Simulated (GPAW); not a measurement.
All by GPAW, PBE, RPA, without spin-orbit coupling, without spin polarisation; meshes and broadenings differ.

Q: Order these by electronic dielectric constant ε∞ (mean of the axes), highest first.
A. GaN (P6_3mc), 11.3 Å³ an atom
B. BP (F-43m), 11.7 Å³ an atom
C. BN (P6_3/mmc), 9.0 Å³ an atom
D. AlN (P6_3mc), 10.5 Å³ an atom

A: B (8.94), A (5.50), D (4.35), C (3.91).

For reference: BN, ε∞ = 4.60 along the first axis, strongest peak along the first axis at 5.90 eV; AlN, ε∞ = 4.29 along the first axis, strongest peak along the first axis at 7.76 eV; BP, ε∞ = 8.94 along the first axis, strongest peak along the first axis at 5.76 eV; GaN, ε∞ = 5.45 along the first axis, strongest peak along the first axis at 8.11 eV.

Measured cost of this study's runs, whether or not they are used above (GPAW, PBE), on shared hosts:

| run | formula | atoms | k-mesh | cutoff | local-field cutoff | hardware | wall time |
| --- | --- | --- | --- | --- | --- | --- | --- |
| SCF | BN | 4 | 12×12×4 | 550 eV | – | 1 thread of Arm Neoverse V1 | 16 s |
| states at fixed density | BN | 4 | 15×15×5 | 550 eV | – | 1 thread of Arm Neoverse V1 | 71 s |
| dielectric function | BN | 4 | 15×15×5 | 550 eV | 70 eV | 1 thread of Arm Neoverse V1 | 10 s |
| SCF | AlN | 4 | 12×12×6 | 500 eV | – | 1 thread of Arm Neoverse V1 | 29 s |
| states at fixed density | AlN | 4 | 15×15×8 | 500 eV | – | 1 thread of Arm Neoverse V1 | 4.5 min |
| dielectric function | AlN | 4 | 15×15×8 | 500 eV | 60 eV | 1 thread of Arm Neoverse V1 | 29 s |
| SCF | BP | 2 | 8×8×8 | 500 eV | – | 1 thread of Intel Xeon 6975P-C (Granite Rapids) | 4.4 s |
| states at fixed density | BP | 2 | 13×13×13 | 500 eV | – | 1 thread of Intel Xeon 6975P-C (Granite Rapids) | 12 s |
| dielectric function | BP | 2 | 13×13×13 | 500 eV | 50 eV | 1 thread of Intel Xeon 6975P-C (Granite Rapids) | 2.8 s |
| SCF | GaN | 4 | 9×9×5 | 550 eV | – | 1 thread of Arm Neoverse V1 | 17 s |
| states at fixed density | GaN | 4 | 12×12×7 | 550 eV | – | 1 thread of Arm Neoverse V1 | 2.1 min |
| dielectric function | GaN | 4 | 12×12×7 | 550 eV | 70 eV | 1 thread of Arm Neoverse V1 | 16 s |

Each time is that of one step. Some steps read the files of earlier runs, which need not all be listed here.
